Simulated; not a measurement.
# Ge_Ga (−1) in a 72-atom cell of GaN (P6_3mc)

How does the lattice of GaN (P6_3mc) respond to Ge_Ga at charge −1, and which states lie at the filling edge? The model is a cell of 72 host atoms with 1 Ga taken out and 1 Ge put in.

Main program and level: unnamed code; plane-wave PAW DFT, r2SCAN; relaxation and single points of a defect supercell at fixed charge in a uniform background.

## Step 1: The starting structure

The cell holds 72 atoms: 35 Ga, 36 N and 1 Ge. Cell: a = 9.550 Å, b = 9.550 Å, c = 10.368 Å, α = 90.0°, β = 90.0°, γ = 120.0°. It derives from GaN (space group P6_3mc). Nearest the centre at fractional (0.444, 0.556, 0.500): Ge34 at 0.00 Å, N11 at 1.95 Å, N43 at 1.95 Å, N35 at 1.95 Å, N40 at 1.95 Å, Ga9 at 3.18 Å, Ga13 at 3.18 Å, Ga41 at 3.18 Å. The cell carries charge −1.

Structure file:

```xyz
72
Lattice="9.5498 0.0000 0.0000 -4.7749 8.2704 0.0000 0.0000 0.0000 10.3677" Properties=species:S:1:pos:R:3 pbc="T T T"
Ga    1.5916    0.9189    2.5873
Ga    0.0000    1.8379    5.1792
N     1.5916    0.9189    4.5405
N     0.0000    1.8379    1.9486
Ga    1.5916    0.9189    7.7711
Ga    0.0000    1.8379   10.3630
N     1.5916    0.9189    9.7243
N     0.0000    1.8379    7.1324
Ga    0.0000    3.6757    2.5873
Ga   -1.5916    4.5947    5.1792
N     0.0000    3.6757    4.5405
N    -1.5916    4.5947    1.9486
Ga    0.0000    3.6757    7.7711
Ga   -1.5916    4.5947   10.3630
N     0.0000    3.6757    9.7243
N    -1.5916    4.5947    7.1324
Ga   -1.5916    6.4325    2.5873
Ga   -3.1833    7.3515    5.1792
N    -1.5916    6.4325    4.5405
N    -3.1833    7.3515    1.9486
Ga   -1.5916    6.4325    7.7711
Ga   -3.1833    7.3515   10.3630
N    -1.5916    6.4325    9.7243
N    -3.1833    7.3515    7.1324
Ga    4.7749    0.9189    2.5873
Ga    3.1833    1.8379    5.1792
N     4.7749    0.9189    4.5405
N     3.1833    1.8379    1.9486
Ga    4.7749    0.9189    7.7711
Ga    3.1833    1.8379   10.3630
N     4.7749    0.9189    9.7243
N     3.1833    1.8379    7.1324
Ga    3.1833    3.6757    2.5873
Ge    1.5916    4.5947    5.1792
N     3.1833    3.6757    4.5405
N     1.5916    4.5947    1.9486
Ga    3.1833    3.6757    7.7711
Ga    1.5916    4.5947   10.3630
N     3.1833    3.6757    9.7243
N     1.5916    4.5947    7.1324
Ga    1.5916    6.4325    2.5873
Ga    0.0000    7.3515    5.1792
N     1.5916    6.4325    4.5405
N     0.0000    7.3515    1.9486
Ga    1.5916    6.4325    7.7711
Ga    0.0000    7.3515   10.3630
N     1.5916    6.4325    9.7243
N     0.0000    7.3515    7.1324
Ga    7.9582    0.9189    2.5873
Ga    6.3665    1.8379    5.1792
N     7.9582    0.9189    4.5405
N     6.3665    1.8379    1.9486
Ga    7.9582    0.9189    7.7711
Ga    6.3665    1.8379   10.3630
N     7.9582    0.9189    9.7243
N     6.3665    1.8379    7.1324
Ga    6.3665    3.6757    2.5873
Ga    4.7749    4.5947    5.1792
N     6.3665    3.6757    4.5405
N     4.7749    4.5947    1.9486
Ga    6.3665    3.6757    7.7711
Ga    4.7749    4.5947   10.3630
N     6.3665    3.6757    9.7243
N     4.7749    4.5947    7.1324
Ga    4.7749    6.4325    2.5873
Ga    3.1833    7.3515    5.1792
N     4.7749    6.4325    4.5405
N     3.1833    7.3515    1.9486
Ga    4.7749    6.4325    7.7711
Ga    3.1833    7.3515   10.3630
N     4.7749    6.4325    9.7243
N     3.1833    7.3515    7.1324
```

Screening for the image-charge correction: ε∞ = (5.83, 5.83, 6.02), ε0 = (10.10, 10.10, 11.19), computed on the host (DFPT, PBEsol, on the r2SCAN cell), and a cell off the functional's own equilibrium shifts the ionic part.

The cell's shortest repeat is 9.5 Å.

## Step 2: Relaxation, r2SCAN

Each atom starts 0.05 Å or so off its site in a random direction: a symmetric start keeps its symmetry, and would miss off-centre moves and Jahn–Teller distortions. Forces are taken at one point at (¼, ¼, ¼). The cell holds 1 electron more than the neutral one, with a uniform background that keeps it neutral on the whole.

qm1.relax/input.yaml reads:

```yaml
crystal:
  lattice:
    - [3.18327254, 0.0, 0.0]
    - [-1.59163627, 2.75679489, 0.0]
    - [0.0, 0.0, 5.18383161]
  atoms:
    - { symbol: Ga, position: [0.66666667, 0.33333333, 0.49910624] }
    - { symbol: Ga, position: [0.33333333, 0.66666667, 0.99910624] }
    - { symbol: "N", position: [0.66666667, 0.33333333, 0.87589376] }
    - { symbol: "N", position: [0.33333333, 0.66666667, 0.37589376] }
  supercell: [3, 3, 2]
  defects: [{ substitution: { at: 33, symbol: Ge } }]
total_charge: -1
basis:
  ecutwfc: 500
  xc_grid: 2
hamiltonian:
  xc: r2scan
  pseudopotentials: { kind: paw, paw: { folder: soft_1 } }
kpoints:
  mp_grid: { grid: [1, 1, 1], shift: [0.25, 0.25, 0.25] }
scf:
  occupations: { method: fixed }
  max_iter: 60
output:
  forces: true
  charged_corrections: { epsilon: [5.83, 5.83, 6.02], static_epsilon: [10.1, 10.1, 11.19] }
relax:
  f_tol: 0.02
  max_steps: 80
  random_displacement: { amplitude: 0.05, seed: 7928 }
checkpoint:
  write: "../qm1.relax.run"
  compress: false
  write_wavefunctions: true
  write_every: 100000
```

Run with:

```sh
> dft run input.yaml --threads 4 --pin off --max-ram 15073MiB --backend cpu --events-out ev --progress --plain --runs-dir out
```

Numbers of over 12 decimals in the logs are rounded to 6 here.

What it wrote:

```text
[... repeated set-up lines and file paths are left out, and long positions are rounded to six places ...]
Engine: dft, aarch64-unknown-linux-gnu
Pseudopotentials: kind: paw
Pseudopotential: Ga, paw, valence charge 13, recommended cutoff 500 eV (meta_gga), soft_1/Ga.paw
Pseudopotential: N, paw, valence charge 5, recommended cutoff 500 eV (meta_gga), soft_1/N.paw
Pseudopotential: Ge, paw, valence charge 14, recommended cutoff 500 eV (meta_gga), soft_1/Ge.paw
Functional definition: r2SCAN
  parameter k0 = 0.174
  parameter k1 = 0.065
  parameter a1 = 4.9479
  exchange = r2scan_x(k0 = k0, k1 = k1, a1 = a1)
  correlation = r2scan_c
Crystal: 72 atoms, lattice volume = 818.845 Å³
Basis set: ecut = 500 eV, 20899 PW (Γ), exchange–correlation on 144×144×160 points (8 copies of the dense FFT grid, shifted against one another)
Bands: 397, of which v1, the nominal top of the filled ones, is band 325 counted from 1 (324 counted from 0)
Symmetry: 1 space group operations
k-points: 1
Non-local potential: Ga, projectors of the file, l = 0: 2, l = 1: 2, l = 2: 3, l = 3: 1
Non-local potential: N, projectors of the file, l = 0: 2, l = 1: 2, l = 2: 1
Non-local potential: Ge, projectors of the file, l = 0: 2, l = 1: 2, l = 2: 3, l = 3: 1
PAW form: soft (Blöchl's): semilocal exchange-correlation on the pseudo side does not see the compensation charge
PAW frozen core: Ga, regenerated for the run's functional (the file was generated under x = pbe(κ = 0.804, μ = 0.219515), c = pbe(β = 0.066725))
PAW frozen core: N, regenerated for the run's functional (the file was generated under x = pbe(κ = 0.804, μ = 0.219515), c = pbe(β = 0.066725))
PAW frozen core: Ge, regenerated for the run's functional (the file was generated under x = pbe(κ = 0.804, μ = 0.219515), c = pbe(β = 0.066725))
PAW one-centre angular grid: Ga, 590 points (default); XC on 160 Gauss nodes
PAW one-centre angular grid: N, 302 points (default); XC on 160 Gauss nodes
PAW one-centre angular grid: Ge, 590 points (default); XC on 160 Gauss nodes
Initial density: superposition of atomic densities (chi_scale 0.1, normalization cell, long waves kept (reshape's long-wave potential 0.10 eV rms))
Initial wavefunctions: pseudopotential atomic-orbital guess
Functional: x = r2scan, c = r2scan; τ floored in thin density (d = 2e-4 eV/Å³)
SCF iter   1: F=—  HF=-150862.334897 eV  |F-HF|=—  |Δ(HF+E_count)|=         —  Δρ=1.11e-1  dr2=8.81e1  dr2_τ=1.04e1  ethr=3.10e-3  ⟨swp⟩=4.0  Hψ=1352  notcnv=0  defer=67
preconditioner: auto → Resta (q_TF=auto, 2.625 Å⁻¹)  ε∞=4.4  [insulator: Δε(μ)=0.779 eV  Ē_g=17.900 eV  n_scr=236 (ndim 8)  ℏωp=33.1 eV  f_vac=0.000  ε∞_Penn≈4.4]
SCF iter   2: F=—  HF=-150844.753941 eV  |F-HF|=—  |Δ(HF+E_count)|=    1.76e1  Δρ=4.94e-2  dr2=1.13e1  dr2_τ=1.35e0  ethr=3.10e-3  ⟨swp⟩=3.0  Hψ=761  notcnv=0  defer=70
SCF iter   3: F=—  HF=-150846.279122 eV  |F-HF|=—  |Δ(HF+E_count)|=    1.53e0  Δρ=1.79e-2  dr2=1.90e0  dr2_τ=1.25e-1  ethr=1.74e-3  ⟨swp⟩=2.0  Hψ=334  notcnv=0  defer=68
SCF iter   4: F=—  HF=-150846.245000 eV  |F-HF|=—  |Δ(HF+E_count)|=   3.41e-2  Δρ=3.70e-3  dr2=1.38e-1  dr2_τ=1.00e-2  ethr=2.93e-4  ⟨swp⟩=3.0  Hψ=660  notcnv=0  defer=70
SCF iter   5: F=—  HF=-150846.259713 eV  |F-HF|=—  |Δ(HF+E_count)|=   1.47e-2  Δρ=2.67e-3  dr2=6.27e-2  dr2_τ=3.73e-3  ethr=2.13e-5  ⟨swp⟩=4.0  Hψ=660  notcnv=0  defer=70
SCF iter   6: F=—  HF=-150846.257463 eV  |F-HF|=—  |Δ(HF+E_count)|=   2.25e-3  Δρ=1.13e-3  dr2=7.56e-3  dr2_τ=1.81e-4  ethr=9.64e-6  ⟨swp⟩=3.0  Hψ=443  notcnv=0  defer=70
SCF iter   7: F=—  HF=-150846.256188 eV  |F-HF|=—  |Δ(HF+E_count)|=   1.27e-3  Δρ=3.08e-4  dr2=8.75e-4  dr2_τ=3.45e-5  ethr=1.16e-6  ⟨swp⟩=2.0  Hψ=724  notcnv=0  defer=70
SCF iter   8: F=—  HF=-150846.256155 eV  |F-HF|=—  |Δ(HF+E_count)|=   3.38e-5  Δρ=7.82e-5  dr2=4.75e-5  dr2_τ=3.14e-6  ethr=1.35e-7  ⟨swp⟩=2.0  Hψ=655  notcnv=0  defer=70
SCF iter   9: F=-150846.256167 eV  HF=-150846.256174 eV  |F-HF|=7.06e-6  |Δ(HF+E_count)|=   1.94e-5  Δρ=3.12e-5  dr2=8.45e-6  dr2_τ=6.12e-7  ethr=1.54e-9  ⟨swp⟩=4.0  Hψ=1160  notcnv=0
SCF 1 converged in 9 iterations: F = -150846.256167 eV  dr2 = 8.45e-6
  greatest PAW one-centre occupation: 0.998 electrons in one spin orbital (limit 2), on the Ge atom at site 33 (counted from 0), in its partial waves of l = 2
relax step   1: F+E_penalty+E_count = -150846.25616694 eV  Δ(F+E_penalty+E_count) = +0.000e0 eV  max|allowed force component| = 1.644e0 eV/Å  Δτ_max = 0.0000 Å  (9 SCF iters, dr2 threshold 1.00e-5 eV, accepted)
[... the SCF cycles and remarks between the steps are left out from here to the last step ...]
relax step   2: F+E_penalty+E_count = -150847.55923104 eV  Δ(F+E_penalty+E_count) = -1.303e0 eV  max|allowed force component| = 8.516e-1 eV/Å  Δτ_max = 0.0490 Å  (6 SCF iters, dr2 threshold 1.00e-4 eV, accepted)
relax step   3: F+E_penalty+E_count = -150847.95885746 eV  Δ(F+E_penalty+E_count) = -3.996e-1 eV  max|allowed force component| = 1.055e0 eV/Å  Δτ_max = 0.1305 Å  (6 SCF iters, dr2 threshold 4.53e-5 eV, accepted)
relax step   4: F+E_penalty+E_count = -150848.07156796 eV  Δ(F+E_penalty+E_count) = -1.127e-1 eV  max|allowed force component| = 2.380e-1 eV/Å  Δτ_max = 0.0909 Å  (5 SCF iters, dr2 threshold 1.00e-4 eV, accepted)
relax step   5: F+E_penalty+E_count = -150848.08387508 eV  Δ(F+E_penalty+E_count) = -1.231e-2 eV  max|allowed force component| = 5.527e-2 eV/Å  Δτ_max = 0.0177 Å  (5 SCF iters, dr2 threshold 3.54e-6 eV, accepted)
SCF iter   1: F=—  HF=-150848.083703 eV  |F-HF|=—  |Δ(HF+E_count)|=         —  Δρ=2.60e-4  dr2=3.70e-4  dr2_τ=1.76e-3  ethr=4.83e-7  ⟨swp⟩=5.0  Hψ=903  notcnv=0  defer=70
SCF iter   2: F=—  HF=-150848.083959 eV  |F-HF|=—  |Δ(HF+E_count)|=   2.56e-4  Δρ=1.42e-4  dr2=9.94e-5  dr2_τ=2.28e-6  ethr=5.70e-8  ⟨swp⟩=2.0  Hψ=754  notcnv=0  defer=68
SCF iter   3: F=—  HF=-150848.084475 eV  |F-HF|=—  |Δ(HF+E_count)|=   5.16e-4  Δρ=3.15e-5  dr2=6.55e-6  dr2_τ=6.25e-7  ethr=1.53e-8  ⟨swp⟩=2.0  Hψ=655  notcnv=0  defer=67
SCF iter   4: F=—  HF=-150848.084477 eV  |F-HF|=—  |Δ(HF+E_count)|=   1.81e-6  Δρ=1.33e-5  dr2=1.02e-6  dr2_τ=8.24e-8  ethr=1.01e-9  ⟨swp⟩=2.0  Hψ=655  notcnv=0  defer=67
SCF iter   5: F=—  HF=-150848.084477 eV  |F-HF|=—  |Δ(HF+E_count)|=   3.64e-9  Δρ=5.25e-6  dr2=1.61e-7  dr2_τ=6.36e-9  ethr=1.58e-10  ⟨swp⟩=2.0  Hψ=655  notcnv=0  defer=67
SCF iter   6: F=-150848.084477 eV  HF=-150848.084477 eV  |F-HF|=1.52e-8  |Δ(HF+E_count)|=   4.54e-8  Δρ=1.86e-6  dr2=3.01e-8  dr2_τ=2.46e-9  ethr=1.54e-11  ⟨swp⟩=4.0  Hψ=1226  notcnv=0
SCF 6 converged in 6 iterations: F = -150848.084477 eV  dr2 = 3.01e-8
relax step   6: F+E_penalty+E_count = -150848.08447687 eV  Δ(F+E_penalty+E_count) = -6.018e-4 eV  max|allowed force component| = 1.153e-2 eV/Å  Δτ_max = 0.0053 Å  (6 SCF iters, accepted)
NSCF: frozen V_eff on 1 k-points
the band table was solved once a step of the walk had ended and its energy, with any forces and stress, was formed, with the checks that follow a solve (1494 applications of the Hamiltonian). They found nothing against the state; [...]
iter 1 solved again at ethr=4.60e-12 eV; its pass at ethr=3.10e-3 eV (dr2=2.99e-8 eV) is discarded
SCF iter   1: F=—  HF=-150848.084477 eV  |F-HF|=—  |Δ(HF+E_count)|=         —  Δρ=1.86e-6  dr2=3.01e-8  dr2_τ=2.46e-9  ethr=4.60e-12  ⟨swp⟩=2.0  Hψ=1423  notcnv=0
SCF iter   2: F=-150848.084477 eV  HF=-150848.084477 eV  |F-HF|=2.53e-9  |Δ(HF+E_count)|=   2.24e-9  Δρ=8.28e-7  dr2=6.31e-9  dr2_τ=5.42e-10  ethr=4.60e-12  ⟨swp⟩=3.0  Hψ=1051  notcnv=0
SCF 7 converged in 2 iterations: F = -150848.084477 eV  dr2 = 6.31e-9
NSCF: frozen V_eff on 1 k-points
the band table was solved once a step of the walk had ended and its energy, with any forces and stress, was formed, with the checks that follow a solve (1123 applications of the Hamiltonian). They found nothing against the state; [...]
SCF converged after 2 iterations
Free energy (F): -150848.084477 eV
Harris-Foulkes:  -150848.084477 eV  (|F-HF|=2.53e-9)
Internal energy: -150848.084477 eV  (E = F + TS)
E sigma→0 (E₀):  -150848.084477 eV
Fermi energy:    13.238595 eV
--- Per-component energies (eV) ---
  E_band       = -618.804061
  E_kinetic    = 8660.746088
  E_local      = -51622.530914  (includes V_loc(G=0)·N_el)
  E_nonlocal   = -1598.776360
  E_hartree    = 32439.637807
  E_xc         = -4195.054946
  E_vxc        = -5075.158803  (∫ρ·V_xc dr)
  E_paw        = -77101.724139  (= ΣΔE_a)
  E_vpaw       = -16139.585515  (= ΣTr[D̂ρ^β])
  E_aug_tail   = 0.000833  (compensation charges beyond the density's cutoff)
  E_vtau       = 277.224690  (kinetic-family band-sum trace: ∫τ·v_τ [+ j·A + Jᵃ·Aᵃ] dr)
  E_ewald      = -57405.375465
  E_core_change = -25.007380  (= ΣΔE_core)
  E_smearing   = -0.000000  (= −TS)
  E_closure    = 0.000000  (closes the sum)
  E_deformation_potential = -18.115154  (in the stress; not in F)
  Σ components = -150848.084477   (vs F -150848.084477, Δ=0.00e0)
--- Forces (eV/Å), atoms counted from 1 ---
  atom   1  Ga    -0.00070546    -0.00150066     0.00265917
  atom   2  Ga     0.00068025     0.00316654    -0.00292948
  [... 6 atoms left out ...]
  atom   9  Ga    -0.00007161    -0.00014149     0.01158226
  [... 1 atom left out ...]
  atom  11  N     -0.00502597    -0.00085500    -0.00358600
  [... 1 atom left out ...]
  atom  13  Ga     0.00253852    -0.00050187    -0.00759086
  [... 19 atoms left out ...]
  atom  33  Ga    -0.00257709     0.00123998     0.00913946
  atom  34  Ge    -0.00106321     0.00004820     0.00125674
  atom  35  N     -0.00023511     0.00193180     0.00111626
  [... 4 atoms left out ...]
  atom  40  N      0.00448646     0.00388868    -0.00593517
  atom  41  Ga     0.00048066     0.00062992     0.00877000
  [... 1 atom left out ...]
  atom  43  N      0.00014678    -0.00369506     0.00234880
  [... 1 atom left out ...]
  atom  45  Ga     0.00108430    -0.00446779    -0.00676247
  [... 27 atoms left out ...]
  max |Σ_I F_I| component: 3.78e-3 eV/Å
--- Charged-cell corrections in eV (Makov–Payne, q = -1.000 e, ε = [10.100, 10.100, 11.190]) ---
  F (periodic)     = -150848.084477  (uncorrected; the corrections below are reported, never added to it)
  E_corr1          = +0.209877  (monopole, q²α_M/2ε̄L, of the cell on which ε is isotropic)
  F Makov-Payne    = -150847.874600  (F + E_corr1; no measured alignment; for a localised charge, not one spread in a band: unchecked)
  no potential alignment in this run, which stands beside a crystal: run the host's input off dft write-host-input, and read the two finished runs by dft place-levels (neither reads a slab, a wire or a sheet, whose cell leaves a vacuum)
--- Band table (eV) ---
  k-point 0: bands = ["-15.2661", "-15.2646", "-15.2616", "-15.1596", [... 389 left out ...] "18.5207", "18.6341", "18.7827", "18.8931"]
--- Relaxed structure (6 steps of the walk, 6 accepted, 0 SCFs on fresh bases) ---
  F+E_penalty+E_count = -150848.08447687 eV   max|allowed force component| = 1.153e-2 eV/Å
  atoms:
    - { symbol: Ga, position: [0.222490, 0.111137, 0.249373] }
    - { symbol: Ga, position: [0.111182, 0.220693, 0.500311] }
    [... 6 atoms left out ...]
    - { symbol: Ga, position: [0.223131, 0.444915, 0.247152] }
    [... 1 atom left out ...]
    - { symbol: N, position: [0.228791, 0.447577, 0.438947] }
    [... 1 atom left out ...]
    - { symbol: Ga, position: [0.220265, 0.443659, 0.750021] }
    [... 19 atoms left out ...]
    - { symbol: Ga, position: [0.555982, 0.444414, 0.246902] }
    - { symbol: Ge, position: [0.445306, 0.555642, 0.499539] }
    - { symbol: N, position: [0.553597, 0.446749, 0.438381] }
    [... 4 atoms left out ...]
    - { symbol: N, position: [0.444106, 0.555799, 0.683874] }
    - { symbol: Ga, position: [0.555787, 0.777948, 0.247059] }
    [... 1 atom left out ...]
    - { symbol: N, position: [0.553076, 0.772347, 0.438535] }
    [... 1 atom left out ...]
    - { symbol: Ga, position: [0.556462, 0.779893, 0.749942] }
    [... 27 atoms left out ...]
```

Elapsed: 2.7 min, on 4 threads of Arm Neoverse V2, shared host; peak memory 2.8 GiB.

Relaxation path:

| step | energy less that of the first step (eV) | largest force component (eV/Å) |
| --- | --- | --- |
| 1 | 0.0000 | 1.6445 |
| 2 | -1.3031 | 0.8516 |
| 3 | -1.7027 | 1.0550 |
| 4 | -1.8154 | 0.2380 |
| 5 | -1.8277 | 0.0553 |
| 6 | -1.8283 | 0.0115 |

The atoms that moved most (Å, from the sites as typed, ahead of the random displacement, the mean shift of all atoms taken out):

| atom | dx | dy | dz | length |
| --- | --- | --- | --- | --- |
| N11 | 0.046 | 0.025 | 0.012 | 0.053 |
| N43 | 0.000 | -0.046 | 0.007 | 0.047 |
| N40 | -0.006 | 0.001 | -0.041 | 0.042 |
| N35 | -0.032 | 0.018 | 0.006 | 0.037 |
| Ga33 | 0.002 | -0.002 | -0.026 | 0.026 |
| Ga41 | 0.000 | 0.000 | -0.025 | 0.025 |
| Ga9 | 0.005 | 0.003 | -0.024 | 0.024 |
| Ga13 | -0.017 | -0.008 | 0.006 | 0.019 |

The largest force component ends at 0.0115 eV/Å, within the tolerance of 0.02 eV/Å. The energy fell by 1.83 eV, counted from the randomly displaced start.

Neighbours of Ge34 at the end:

| atom | distance (Å) |
| --- | --- |
| N11 | 1.898 |
| N43 | 1.901 |
| N35 | 1.905 |
| N40 | 1.911 |
| Ga37 | 3.185 |
| Ga58 | 3.189 |
| Ga66 | 3.190 |
| Ga45 | 3.191 |
| Ga26 | 3.193 |
| Ga2 | 3.195 |
| Ga13 | 3.195 |
| Ga9 | 3.197 |
| Ga33 | 3.198 |
| Ga42 | 3.198 |
| Ga41 | 3.199 |
| Ga10 | 3.199 |

[end of part 1 of 2]

[Logs are printed without paths, hosts, clocks, repeated set-up lines and the standing remarks that a program may print on its own settings, such as how far it seeks lower states.]

[Hosts, paths, dates, database ids (printed as entryN), source tags and the programs' standing remarks are cut or masked in the printed files.]

[A defect's name tells the site on which it was built; relaxed atoms can leave that site.]

[For some hosts the program warned that the k-mesh of the response run may be too coarse for force constants and the static dielectric constant; such warnings are not shown here.]
